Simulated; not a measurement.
## The gap of SiC (P6_3mc): a ladder of methods and an error budget

The study climbs from cheap functionals to G0W0 on SiC (P6_3mc) and then asks what each convergence step is worth.

Main program and level: unnamed code; density functionals, hybrids, G0W0, plane waves, PAW.

## Step 1: The starting structure

The structure is hexagonal, space group P6_3mc (No. 186). The conventional cell has a = 3.079 Å, b = 3.079 Å, c = 20.146 Å, α = 90.00°, β = 90.00°, γ = 120.00°. Nearest to Si lie 4 C at 1.88 to 1.89 Å. Si has 4 C at 1.88 to 1.89 Å nearest. Nearest to C lie 4 Si at 1.88 to 1.89 Å. Nearest to C lie 4 Si at 1.88 to 1.89 Å. Farther neighbours are not listed.

As a file:

```cif
data_structure
_symmetry_space_group_name_H-M 'P6_3mc'
_symmetry_Int_Tables_number 186
_cell_length_a 3.0790
_cell_length_b 3.0790
_cell_length_c 20.1460
_cell_angle_alpha 90.000
_cell_angle_beta 90.000
_cell_angle_gamma 120.000
_cell_volume 165.40
loop_
_atom_site_label
_atom_site_type_symbol
_atom_site_symmetry_multiplicity
_atom_site_Wyckoff_symbol
_atom_site_fract_x
_atom_site_fract_y
_atom_site_fract_z
_atom_site_occupancy
Si1 Si 2 b 0.33333 0.66667 0.25000 1
Si2 Si 2 b 0.33333 0.66667 0.62500 1
Si3 Si 2 a 0.00000 0.00000 0.00000 1
Si4 Si 2 b 0.33333 0.66667 0.87500 1
C1 C 2 b 0.33333 0.66667 0.96900 1
C2 C 2 a 0.00000 0.00000 0.09400 1
C3 C 2 b 0.33333 0.66667 0.34400 1
C4 C 2 b 0.33333 0.66667 0.71900 1
```

The cell and positions come from the Crystallography Open Database and are kept as given unless a step says otherwise. The default PAW set here is soft_2. Its files were made with PBE.

## Step 2: r2SCAN bands

The cheap functional maps the bands first; the places of the edges decide which points the dearer methods must see.

This step: DFT, r2SCAN, plane waves, PAW.

File input.yaml:

```yaml
crystal:
  lattice:
    - [3.079, 0.0, 0.0]
    - [-1.5395, 2.6664922183, 0.0]
    - [0.0, 0.0, 20.146]
  atoms:
    - { symbol: Si, position: [0.3333333333, 0.6666666667, 0.25] }
    - { symbol: Si, position: [0.6666666667, 0.3333333333, 0.75] }
    - { symbol: Si, position: [0.3333333333, 0.6666666667, 0.625] }
    - { symbol: Si, position: [0.6666666667, 0.3333333333, 0.125] }
    - { symbol: Si, position: [0.0, 0.0, 0.0] }
    - { symbol: Si, position: [0.0, 0.0, 0.5] }
    - { symbol: Si, position: [0.3333333333, 0.6666666667, 0.875] }
    - { symbol: Si, position: [0.6666666667, 0.3333333333, 0.375] }
    - { symbol: C, position: [0.3333333333, 0.6666666667, 0.969] }
    - { symbol: C, position: [0.6666666667, 0.3333333333, 0.469] }
    - { symbol: C, position: [0.0, 0.0, 0.094] }
    - { symbol: C, position: [0.0, 0.0, 0.594] }
    - { symbol: C, position: [0.3333333333, 0.6666666667, 0.344] }
    - { symbol: C, position: [0.6666666667, 0.3333333333, 0.844] }
    - { symbol: C, position: [0.3333333333, 0.6666666667, 0.719] }
    - { symbol: C, position: [0.6666666667, 0.3333333333, 0.219] }
kpoints:
  mp_grid: { grid: [12, 12, 2] }
  band_path:
    path:
      - [[0.0, 0.0, 0.0], [0.5, 0.0, 0.0], [0.33333333, 0.33333333, 0.0], [0.0, 0.0, 0.0], [0.0, 0.0, 0.5], [0.5, 0.0, 0.5], [0.33333333, 0.33333333, 0.5], [0.0, 0.0, 0.5]]
      - [[0.5, 0.0, 0.5], [0.5, 0.0, 0.0]]
      - [[0.33333333, 0.33333333, 0.5], [0.33333333, 0.33333333, 0.0]]
    npoints: 10
hamiltonian:
  xc: r2scan
scf:
  occupations: { method: fermi_dirac, width: 0.02 }
  n_extra_bands: 9
output:
  eigenvalues: true
  write_density: true
  write_potential: true
  elf: true
  volumetric_format: npy
```

Command:

```console
> dft run input.yaml --threads 3 --pin off --max-ram 92160MiB --backend cuda --events-out ev --progress --plain --runs-dir out --devices 1 --max-vram 13GiB  # rebuilt from the run's record
```

Numbers of over 12 decimals in the logs are rounded to 6 here.

What it wrote:

```text
scf.n_extra_bands = 9 over 32 filled bands (N_el = 64.0): the run solves 41 bands
GPUs: using 1 of 1 available (devices: 1).
Engine: dft, x86_64-unknown-linux-gnu
Pseudopotentials: kind: paw
Pseudopotential: Si, paw, valence charge 4, recommended cutoff 500 eV (meta_gga), Si.paw
Pseudopotential: C, paw, valence charge 4, recommended cutoff 500 eV (meta_gga), C.paw
Functional definition: r2SCAN
  parameter k0 = 0.174
  parameter k1 = 0.065
  parameter a1 = 4.9479
  exchange = r2scan_x(k0 = k0, k1 = k1, a1 = a1)
  correlation = r2scan_c
device memory: the entry about to start is reckoned to put 4.5 GiB on a device that reports 55.9 GiB free (of which the cap on the GPU budget leaves the run 13.0 GiB)
GPU FFT provider: cuFFT
GPU libraries: cuBLAS 13.8.2, cuFFT 12.4.0, cuSOLVER 12.3.4
Crystal: 16 atoms, lattice volume = 165.401 Å³
Basis set: ecut = 500 eV, 4225 PW (Γ), exchange–correlation on 96×96×600 points (64 copies of the dense FFT grid, shifted against one another)
Bands: 41, of which v1, the nominal top of the filled ones, is band 32 counted from 1 (31 counted from 0)
Symmetry: 12 space group operations
Space group: P63mc (ITA 186), of the structure as read, at distance tolerance 5.5e-5 Å
k-points: 38 of 288
Non-local potential: Si, projectors of the file, l = 0: 2, l = 1: 2, l = 2: 2
Non-local potential: C, projectors of the file, l = 0: 2, l = 1: 2, l = 2: 1
PAW form: soft (Blöchl's): semilocal exchange-correlation on the pseudo side does not see the compensation charge
PAW frozen core: Si, regenerated for the run's functional (the file was generated under x = pbe(κ = 0.804, μ = 0.219515), c = pbe(β = 0.066725))
PAW frozen core: C, regenerated for the run's functional (the file was generated under x = pbe(κ = 0.804, μ = 0.219515), c = pbe(β = 0.066725))
PAW one-centre angular grid: Si, 302 points (default); XC on 160 Gauss nodes
PAW one-centre angular grid: C, 302 points (default); XC on 239 of its mesh's 2573 points in the sphere
Initial density: superposition of atomic densities (neutral atoms: chi_scale 0, normalization atom), corrected by the library's trained network
Initial wavefunctions: pseudopotential atomic-orbital guess
GPU buffer pool allocated for 86400 grid points (all kernels)
GPU transforms: local potential and band sums: pruned to the plane-wave sphere, on 24×24×150
Functional: x = r2scan, c = r2scan; τ floored in thin density (d = 2e-4 eV/Å³)
SCF iter   1: F=—  HF=-7130.318805 eV  |F-HF|=—  |Δ(HF+E_count)|=         —  Δρ=5.82e-3  dr2=3.78e-2  dr2_τ=1.55e0  ethr=1.77e-3  ⟨swp⟩=8.7  Hψ=8410  notcnv=0  defer=5
preconditioner: auto → none  [insulator: Δε(μ)=2.083 eV  Ē_g=11.665 eV  σ=0.020 eV  W_gap=1.00  n_scr=14 (ndim 8)  ℏωp=23.1 eV  f_vac=0.000  D(μ)=0.00/eV (n_scr^D=0)  ε∞_Penn≈4.9]
SCF iter   2: F=—  HF=-7130.672817 eV  |F-HF|=—  |Δ(HF+E_count)|=   3.54e-1  Δρ=4.05e-3  dr2=1.53e-2  dr2_τ=3.10e-4  ethr=5.90e-5  ⟨swp⟩=3.2  Hψ=3494  notcnv=0  defer=143
SCF iter   3: F=—  HF=-7130.680207 eV  |F-HF|=—  |Δ(HF+E_count)|=   7.39e-3  Δρ=1.89e-3  dr2=3.80e-2  dr2_τ=4.59e-4  ethr=2.39e-5  ⟨swp⟩=3.6  Hψ=3265  notcnv=0  defer=143  recentre
SCF iter   4: F=—  HF=-7130.672661 eV  |F-HF|=—  |Δ(HF+E_count)|=   7.55e-3  Δρ=6.50e-4  dr2=1.70e-3  dr2_τ=2.66e-5  ethr=2.39e-5  ⟨swp⟩=4.0  Hψ=3236  notcnv=0  defer=143
SCF iter   5: F=—  HF=-7130.672497 eV  |F-HF|=—  |Δ(HF+E_count)|=   1.64e-4  Δρ=2.90e-4  dr2=1.18e-4  dr2_τ=1.06e-5  ethr=2.66e-6  ⟨swp⟩=2.0  Hψ=2542  notcnv=0  defer=143
SCF iter   6: F=—  HF=-7130.672478 eV  |F-HF|=—  |Δ(HF+E_count)|=   1.90e-5  Δρ=6.79e-5  dr2=4.06e-6  dr2_τ=1.54e-7  ethr=1.84e-7  ⟨swp⟩=2.1  Hψ=2524  notcnv=0  defer=143
SCF iter   7: F=—  HF=-7130.672408 eV  |F-HF|=—  |Δ(HF+E_count)|=   7.07e-5  Δρ=1.74e-5  dr2=6.95e-7  dr2_τ=3.25e-8  ethr=6.34e-9  ⟨swp⟩=2.0  Hψ=2656  notcnv=0  defer=143
SCF iter   8: F=-7130.672407 eV  HF=-7130.672407 eV  |F-HF|=3.87e-8  |Δ(HF+E_count)|=   7.93e-8  Δρ=7.00e-6  dr2=9.04e-8  dr2_τ=1.48e-9  ethr=1.56e-10  ⟨swp⟩=9.4  Hψ=6053  notcnv=0
SCF 1 converged in 8 iterations: F = -7130.672407 eV  dr2 = 9.04e-8
[...]
device memory: the entry about to start is reckoned to put 2.7 GiB on a device that reports 55.7 GiB free (of which the cap on the GPU budget leaves the run 13.0 GiB)
NSCF: frozen V_eff on 93 k-points
SCF converged after 8 iterations
Free energy (F): -7130.672407 eV
Harris-Foulkes:  -7130.672407 eV  (|F-HF|=3.87e-8)
Internal energy: -7130.672407 eV  (E = F + TS)
E sigma→0 (E₀):  -7130.672407 eV
Fermi energy:    10.472339 eV
--- Per-component energies (eV) ---
  E_band       = 204.239027
  E_kinetic    = 1088.189107
  E_local      = -830.274833  (includes V_loc(G=0)·N_el)
  E_nonlocal   = 402.875103
  E_hartree    = 260.556715
  E_xc         = -810.861248
  E_vxc        = -949.112411  (∫ρ·V_xc dr)
  E_paw        = -4962.309891  (= ΣΔE_a)
  E_vpaw       = -73.108988  (= ΣTr[D̂ρ^β])
  E_aug_tail   = 0.000066  (compensation charges beyond the density's cutoff)
  E_vtau       = 44.555413  (kinetic-family band-sum trace: ∫τ·v_τ [+ j·A + Jᵃ·Aᵃ] dr)
  E_ewald      = -2278.037772
  E_core_change = -0.809654  (= ΣΔE_core)
  E_smearing   = -0.000000  (= −TS)
  E_closure    = 0.000000  (closes the sum)
  Σ components = -7130.672407   (vs F -7130.672407, Δ=0.00e0)
--- Band table (eV; the first three rows and the last of 38) ---
  k-point 0: bands = [... 28 lower, 9.2174, 9.3991, 9.3991, 9.4010, 15.1821, 15.2474, 15.5820, 15.8463, ... 5 higher]
  k-point 1: bands = [... 28 lower, 9.3427, 9.3427, 9.3427, 9.3427, 15.2101, 15.2101, 15.6900, 15.6900, ... 5 higher]
  k-point 2: bands = [... 28 lower, 9.0750, 9.1299, 9.3237, 9.3500, 15.4777, 15.5760, 15.7796, 16.0674, ... 5 higher]
  k-point 37: bands = [... 28 lower, 6.6982, 6.6982, 7.3165, 7.3165, 13.4347, 13.4347, 13.8139, 13.8139, ... 5 higher]
```

Wall time 17 s (1 × NVIDIA H100 80GB HBM3 (shared by 6 runs) with 3 threads of AMD EPYC 7R13 (Zen 3), shared host); peak memory 1.2 GiB.

This step gave:

- filled bands: 32
- gap: 2.139 eV
- valence top at: Γ
- conduction bottom at: M
- least direct gap: 3.287 eV

The gap is indirect, with the least direct gap 1.15 eV higher.

The electronic bands at the labelled points (eV, zero at the top of the highest nominally filled band):

```
    point  band 29  band 30  band 31  band 32  band 33  band 34  band 35  band 36
        Γ    -0.18     0.00     0.00     0.00     5.78     5.85     6.18     6.45
  halfway    -0.95    -0.91    -0.65    -0.55     4.10     4.24     4.54     4.97
        M    -1.61    -1.58    -1.44    -1.15     2.14     2.34     3.29     3.53
  halfway    -2.50    -2.09    -1.86    -1.59     3.20     3.66     4.37     4.85
        K    -2.58    -2.51    -2.22    -2.22     3.72     4.47     4.58     4.58
  halfway    -1.72    -1.43    -0.97    -0.62     5.16     5.27     5.46     5.49
        Γ    -0.18     0.00     0.00     0.00     5.78     5.85     6.18     6.45
  halfway    -0.12    -0.12    -0.02    -0.02     5.79     5.83     6.21     6.39
        A    -0.06    -0.06    -0.06    -0.06     5.81     5.81     6.29     6.29
  halfway    -0.86    -0.86    -0.66    -0.66     4.15     4.15     4.76     4.76
        L    -1.66    -1.66    -1.27    -1.27     2.27     2.27     3.33     3.33
  halfway    -2.18    -2.18    -1.73    -1.73     3.36     3.36     4.73     4.73
        H    -2.70    -2.70    -2.08    -2.08     4.03     4.03     4.41     4.41
  halfway    -1.74    -1.74    -0.75    -0.75     5.30     5.30     5.37     5.37
        A    -0.06    -0.06    -0.06    -0.06     5.81     5.81     6.29     6.29
jump to L    -1.66    -1.66    -1.27    -1.27     2.27     2.27     3.33     3.33
  halfway    -1.80    -1.51    -1.41    -1.18     2.18     2.33     3.29     3.45
        M    -1.61    -1.58    -1.44    -1.15     2.14     2.34     3.29     3.53
jump to H    -2.70    -2.70    -2.08    -2.08     4.03     4.03     4.41     4.41
  halfway    -2.73    -2.57    -2.14    -2.14     3.80     4.32     4.48     4.48
        K    -2.58    -2.51    -2.22    -2.22     3.72     4.47     4.58     4.58
```

Electrostatic potential energy in the ac plane at fractional y = 0.333, with atoms of Si and C within 0.2 Å of it. With pseudopotentials it is smooth inside the atoms' cores, unlike the true potential.

Ten even steps from '0' (-47 eV) to '9' (13 eV), each cell a mean:
```
8888889999999999
9999999999999999
8887889999889999
9888888851000478
9999999987656789
8999998631001257
9999998753223468
9999999999999999
8888889999999999
8888889999999999
9999999999999999
8877889999888999
8888888851000478
9999999986556789
8999998631001257
9999998753223468
9999999999999999
8877889999888999
9888888851000378
9999999987656789
8999998631001257
8999998753223468
9999999999999999
8888889999999999
```
Columns run along a (3.1 Å; values clipped at the 3rd and 97th percentile), rows up along c (20.1 Å). Atoms in or near the plane, at fractional coordinates: Si at (0.67, 0.75), Si at (0.67, 0.12), Si at (0.67, 0.38), C at (0.67, 0.47), C at (0.67, 0.84), C at (0.67, 0.22).

Valence density in the ac plane at fractional y = 0.333, with atoms of Si and C within 0.2 Å of it. It is the smooth field of the valence electrons, not physical close to the nuclei.

Ten even steps from '_' (0.1 e/Å³) to '@' (1.7 e/Å³), each cell a mean:
```
::--======--....______________..
............____________________
................::::::::::::....
::........::--++##@@@@@@@@%%++--
____________..::--++******==::..
................................
::::::::::::::::....____....::::
............____________________
....::::::....__________________
::--====--::....______________..
............____________________
................::::::::::::....
::........::--++##@@@@@@@@%%++--
..__________..::==++******==::..
................................
::::::::::::::::....____....::::
............____________________
................::::::::::::....
::........::--++##@@@@@@@@%%++--
____________..::--++******==::..
................................
::::::::::::::::....____....::::
............____________________
....::::::....__________________
```
Columns run along a (3.1 Å), rows up along c (20.1 Å). Atoms in or near the plane, at fractional coordinates: Si at (0.67, 0.75), Si at (0.67, 0.12), Si at (0.67, 0.38), C at (0.67, 0.47), C at (0.67, 0.84), C at (0.67, 0.22).

## Step 3: LDA

Another semilocal functional, at almost no cost, to see the spread among them.

This step: DFT, LDA, plane waves, PAW.

input.yaml, as its differences from that of step 2:

```diff
@@ -26,10 +26,13 @@
     path:
-      - [[0.0, 0.0, 0.0], [0.5, 0.0, 0.0], [0.33333333, 0.33333333, 0.0], [0.0, 0.0, 0.0], [0.0, 0.0, 0.5], [0.5, 0.0, 0.5], [0.33333333, 0.33333333, 0.5], [0.0, 0.0, 0.5]]
-      - [[0.5, 0.0, 0.5], [0.5, 0.0, 0.0]]
-      - [[0.33333333, 0.33333333, 0.5], [0.33333333, 0.33333333, 0.0]]
-    npoints: 10
+      - [0.0, 0.0, 0.0]
+      - [0.5, 0.0, 0.0]
+      - [0.33333333, 0.33333333, 0.0]
+      - [0.0, 0.0, 0.5]
+      - [0.5, 0.0, 0.5]
+      - [0.33333333, 0.33333333, 0.5]
+    npoints: 1
 hamiltonian:
-  xc: r2scan
+  xc: lda
 scf:
-  occupations: { method: fermi_dirac, width: 0.02 }
+  occupations: { method: fixed }
   n_extra_bands: 9
```

What it wrote:

```text
[...]
GPUs: using 1 of 1 available (devices: 1).
[...]
GPU FFT provider: cuFFT
GPU libraries: cuBLAS 13.8.2, cuFFT 12.4.0, cuSOLVER 12.3.4
Crystal: 16 atoms, lattice volume = 165.401 Å³
Basis set: ecut = 420 eV, 3211 PW (Γ)
Bands: 41, of which v1, the nominal top of the filled ones, is band 32 counted from 1 (31 counted from 0)
Symmetry: 12 space group operations
[...]
k-points: 38 of 288
[...]
--- Band table (eV; the first three rows and the last of 38) ---
  k-point 0: bands = [... 28 lower, 9.1045, 9.2790, 9.2797, 9.2797, 14.4607, 14.5198, 14.8581, 15.1157, ... 5 higher]
  k-point 1: bands = [... 28 lower, 9.2254, 9.2254, 9.2254, 9.2254, 14.4863, 14.4863, 14.9617, 14.9617, ... 5 higher]
  k-point 2: bands = [... 28 lower, 8.9705, 9.0207, 9.2049, 9.2335, 14.7425, 14.8326, 15.0363, 15.3127, ... 5 higher]
  k-point 37: bands = [... 28 lower, 6.6704, 6.6704, 7.2822, 7.2822, 12.7908, 12.7908, 13.1601, 13.1601, ... 5 higher]
[key lines of the parts left out:]
SCF converged after 8 iterations
Free energy (F): -6817.574800 eV
Fermi energy:    9.279712 eV
```

Run time: 4.4 s. Hardware: 1 × NVIDIA H100 80GB HBM3 (shared by 6 runs) with 3 threads; peak memory 0.96 GiB; 4.3 s of CPU time.

This step gave:

* gap: 1.736 eV
* valence top at: Γ
* conduction bottom at: M
* least direct gap: 2.831 eV

The gap stands −0.40 eV against r2SCAN.

## Step 4: HSE06

HSE06 mixes in a quarter of exact exchange at short range. Exchange couples all pairs of k points, which makes a full band path dear, so levels are read on the mesh and at chosen points.

This step: DFT, HSE06, plane waves, PAW.

input.yaml, as its differences from that of step 3:

```diff
@@ -23,3 +23,3 @@
 kpoints:
-  mp_grid: { grid: [12, 12, 2] }
+  mp_grid: { grid: [6, 6, 2] }
   band_path:
@@ -34,3 +34,3 @@
 hamiltonian:
-  xc: lda
+  xc: hse06
 scf:
@@ -40,5 +40 @@
   eigenvalues: true
-  write_density: true
-  write_potential: true
-  elf: true
-  volumetric_format: npy
```

What it wrote:

```text
[...]
GPUs: using 1 of 1 available (devices: 1).
[...]
davidson cushion auto → on  (no smearing: the cushion is to keep the highest requested band from converging to the state above it; pin scf.eigensolver.cushion to override)
[...]
GPU FFT provider: cuFFT
GPU libraries: cuBLAS 13.8.2, cuFFT 12.4.0, cuSOLVER 12.3.4
Crystal: 16 atoms, lattice volume = 165.401 Å³
Basis set: ecut = 420 eV, 3211 PW (Γ)
[...]
Fermi energy:    8.920345 eV
[...]
--- Band table (eV; the first three rows and the last of 14) ---
  k-point 0: bands = [... 28 lower, 8.7270, 8.9138, 8.9138, 8.9203, 15.3336, 15.3977, 15.7501, 16.0232, ... 5 higher]
  k-point 1: bands = [... 28 lower, 8.8553, 8.8553, 8.8553, 8.8553, 15.3612, 15.3612, 15.8603, 15.8603, ... 5 higher]
  k-point 2: bands = [... 28 lower, 8.3067, 8.3503, 8.6104, 8.6603, 14.7763, 15.0195, 15.0339, 15.5291, ... 5 higher]
  k-point 13: bands = [... 28 lower, 6.0933, 6.0933, 6.7409, 6.7409, 13.5017, 13.5017, 13.8997, 13.8997, ... 5 higher]
[key lines of the parts left out:]
Free energy (F): -7102.305699 eV
```

The job ended after 39 s (1 × NVIDIA H100 80GB HBM3 (shared by 6 runs) with 3 threads; peak memory 1.7 GiB; 81 s of CPU time).

Numbers from this step:

| Quantity | Value |
| --- | --- |
| gap | 2.658 eV |
| valence top at | Γ |
| conduction bottom at | M |
| least direct gap | 3.865 eV |

The gap stands +0.52 eV against r2SCAN.

## Step 5: PBE0

PBE0 keeps its quarter of exact exchange at all distances, which suits crystals with ε∞ near 4 best.

This step: DFT, PBE0, plane waves, PAW.

input.yaml, as its differences from that of step 4:

```diff
@@ -34,3 +34,3 @@
 hamiltonian:
-  xc: hse06
+  xc: pbe0
 scf:
@@ -40 +40,5 @@
   eigenvalues: true
+  write_density: true
+  write_potential: true
+  elf: true
+  volumetric_format: npy
```

What it wrote:

```text
[...]
GPUs: using 1 of 1 available (devices: 1).
[...]
GPU FFT provider: cuFFT
GPU libraries: cuBLAS 13.8.2, cuFFT 12.4.0, cuSOLVER 12.3.4
Crystal: 16 atoms, lattice volume = 165.401 Å³
Basis set: ecut = 420 eV, 3211 PW (Γ)
Bands: 41, of which v1, the nominal top of the filled ones, is band 32 counted from 1 (31 counted from 0)
Symmetry: 12 space group operations
[...]
k-points: 14 of 72
[...]
Fermi energy:    8.547249 eV
[...]
--- Band table (eV; the first three rows and the last of 14) ---
  k-point 0: bands = [... 28 lower, 8.3482, 8.5371, 8.5371, 8.5472, 15.6996, 15.7635, 16.1173, 16.3905, ... 5 higher]
  k-point 1: bands = [... 28 lower, 8.4781, 8.4781, 8.4781, 8.4781, 15.7271, 15.7271, 16.2276, 16.2276, ... 5 higher]
  k-point 2: bands = [... 28 lower, 7.9268, 7.9702, 8.2344, 8.2831, 15.1419, 15.3847, 15.4002, 15.8951, ... 5 higher]
  k-point 13: bands = [... 28 lower, 5.7011, 5.7011, 6.3573, 6.3573, 13.8602, 13.8602, 14.2599, 14.2599, ... 5 higher]
[key lines of the parts left out:]
Free energy (F): -7104.158041 eV
```

Elapsed: 45 s, on 1 × NVIDIA H100 80GB HBM3 (shared by 6 runs) with 3 threads; peak memory 1.7 GiB; 80 s of CPU time.

This step gave:

| Property | Result |
| --- | --- |
| gap | 3.379 eV |
| valence top at | Γ |
| conduction bottom at | M |
| least direct gap | 4.594 eV |

The gap stands +1.24 eV against r2SCAN.

[end of part 1 of 3]

[Paths, hosts, dates, memory and timing lines, banners, echoed tables and standing remarks are left out of the program output.]

[Logs are printed without paths, hosts, clocks, repeated set-up lines and the standing remarks that a program may print on its own settings, such as how far it seeks lower states.]

[Runs of the session that timed out or met a known fault of the program may be left out.]

[Cells called generated may have been cut or substituted from an entry of the Crystallography Open Database or the Materials Project.]

[Hosts, paths, dates, database ids (printed as entryN), source tags and the programs' standing remarks are cut or masked in the printed files.]
